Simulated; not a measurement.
# From response functions to U, by hand: Sr2NiWO6

What arithmetic lies between the response of the shell of Sr2NiWO6 and its U?

Program: an electronic-structure code. Level of theory: LDA, U by linear response; plane waves, U on orthogonalised atomic orbitals unless named otherwise, collinear spin, no spin–orbit coupling. Results are calculated unless marked as measured.

### 1. Starting point

The structure is tetragonal, space group I4/m (No. 87). Conventional cell: a = 5.557 Å, b = 5.557 Å, c = 7.913 Å, α = 90.00°, β = 90.00°, γ = 90.00°. Nearest to Sr lie 12 O at 2.62 to 2.97 Å. Ni has 6 O at 2.02 to 2.04 Å nearest. Nearest to W lie 6 O at 1.92 to 1.94 Å. O has 1 W at 1.92 Å and 1 Ni at 2.04 Å and 4 Sr at 2.62 to 2.97 Å nearest. O has 1 W at 1.94 Å and 1 Ni at 2.02 Å and 4 Sr at 2.78 Å nearest. Farther neighbours and most contacts between anions are not listed.

### 2. The response run

The input, input.yaml:

```yaml
crystal:
  lattice:
    - [-2.77855, 2.77855, 3.95655]
    - [2.77855, -2.77855, 3.95655]
    - [2.77855, 2.77855, -3.95655]
  atoms:
    - { symbol: Sr, position: [0.75, 0.25, 0.5] }
    - { symbol: Sr, position: [0.25, 0.75, 0.5] }
    - { symbol: Ni, position: [0.0, 0.0, 0.0], spin: 1.9 }
    - { symbol: W, position: [0.5, 0.5, 0.0] }
    - { symbol: O, position: [0.227, 0.289, 0.516] }
    - { symbol: O, position: [0.289, 0.773, 0.062] }
    - { symbol: O, position: [0.773, 0.711, 0.484] }
    - { symbol: O, position: [0.711, 0.227, 0.938] }
    - { symbol: O, position: [0.255, 0.255, 0.0] }
    - { symbol: O, position: [0.745, 0.745, 0.0] }
magnetization:
  spin_polarized: true
kpoints:
  mp_grid: { grid: [6, 6, 6] }
hamiltonian:
  xc: lda
  hubbard:
    sites: [{ species: Ni, l: d, u_eff: linear-response }]
    projectors: ortho-atomic
    lr: { qmesh: [2, 2, 2] }
scf:
  occupations: { method: fermi_dirac, width: 0.05 }
output:
  eigenvalues: true
```

Launch:

```bash
$ dft run input.yaml --threads 8 --pin off --max-ram 14336MiB --backend cpu --events-out ev --progress --plain --runs-dir out
```

Numbers of over 12 decimals in the logs are rounded to 6 here.

What it wrote:

```text
Engine: dft, aarch64-unknown-linux-gnu
Pseudopotentials: kind: paw
Pseudopotential: Sr, paw, valence charge 10, recommended cutoff 420 eV (normal), Sr.paw
Pseudopotential: Ni, paw, valence charge 18, recommended cutoff 420 eV (normal), Ni.paw
Pseudopotential: W, paw, valence charge 14, recommended cutoff 420 eV (normal), W.paw
[...]
k-point 0 ↑: bands = [... 40 lower, 9.2702, 9.2702, 9.5394, 9.7449, 9.7449, 13.0383, 13.0383, 13.1834, ... 7 higher]
  k-point 1 ↑: bands = [... 40 lower, 9.1348, 9.3749, 9.5014, 9.5207, 9.7393, 12.9885, 13.2031, 13.3244, ... 7 higher]
  k-point 2 ↑: bands = [... 40 lower, 8.7943, 9.1167, 9.2060, 9.4891, 9.7185, 12.9046, 13.5851, 13.6292, ... 7 higher]
  k-point 35 ↓: bands = [... 40 lower, 9.3170, 9.3170, 9.6472, 12.8148, 13.7940, 13.8470, 13.8470, 13.9041, ... 7 higher]
Occupation matrices written to <dir>
[key lines of the parts left out:]
SCF converged after 19 iterations
Magnetization: 2.0000 μB (45.0000 up, 43.0000 down)
Free energy (F): -26130.759964 eV
Fermi energy:    11.486081 eV
```

Run time: 3.2 min. Hardware: 8 threads of Arm Neoverse V1, shared host; peak memory 2.7 GiB.

The cell holds one Ni shell, so at each wavevector the bare response χ₀ and the screened one χ are single numbers (electrons per eV of shift):

| q (fractions) | weight | χ₀ | χ |
| --- | --- | --- | --- |
| 0 0 0 | 0.125 | -0.2072 | -0.08463 |
| 0 0 -0.5 | 0.25 | -0.2352 | -0.08728 |
| 0 -0.5 0 | 0.5 | -0.229 | -0.08576 |
| -0.5 -0.5 -0.5 | 0.125 | -0.2233 | -0.08581 |

### 3. U from the wavevectors

In the supercell that the mesh stands for, the matrices χ₀ and χ are diagonal in q. The on-site element of χ₀⁻¹ − χ⁻¹ is then the weighted mean of 1/χ₀(q) − 1/χ(q):

| q | 1/χ₀ | 1/χ | difference (eV) | × weight |
| --- | --- | --- | --- | --- |
| 0 0 0 | -4.826 | -11.816 | 6.990 | 0.874 |
| 0 0 -0.5 | -4.252 | -11.457 | 7.206 | 1.801 |
| 0 -0.5 0 | -4.367 | -11.660 | 7.294 | 3.647 |
| -0.5 -0.5 -0.5 | -4.478 | -11.654 | 7.175 | 0.897 |

The sum is U = 7.22 eV.

### 4. Outcome

```yaml
u_by_hand: 7.22 eV
the_program_s_plain_matrix_element: 7.22 eV
the_u_that_it_reports: 7.22 eV
```

What this shows: The hand sum gives 7.22 eV against the program's plain element of 7.22 eV. The point q = 0 alone, where all images are shifted together, would give 6.99 eV. Inverting the averaged responses instead, 1/⟨χ₀⟩ − 1/⟨χ⟩ = 7.22 eV, leaves out how a shift on one site moves its neighbours. U belongs to the state on which the response was measured and to the projectors (ortho-atomic); the state printed in the log is the closing SCF at the computed U.

[Logs and program files are shortened in this print: banners, set-up blocks, solver, clock and traceback lines can be left out without a mark of their own.]

[Logs are printed without paths, hosts, clocks, repeated set-up lines and the standing remarks that a program may print on its own settings, such as how far it seeks lower states.]

[Hosts, paths, dates, database ids (printed as entryN), source tags and the programs' standing remarks are cut or masked in the printed files.]

[Where a cell is said to come from a database of computed structures, the database is the Materials Project.]
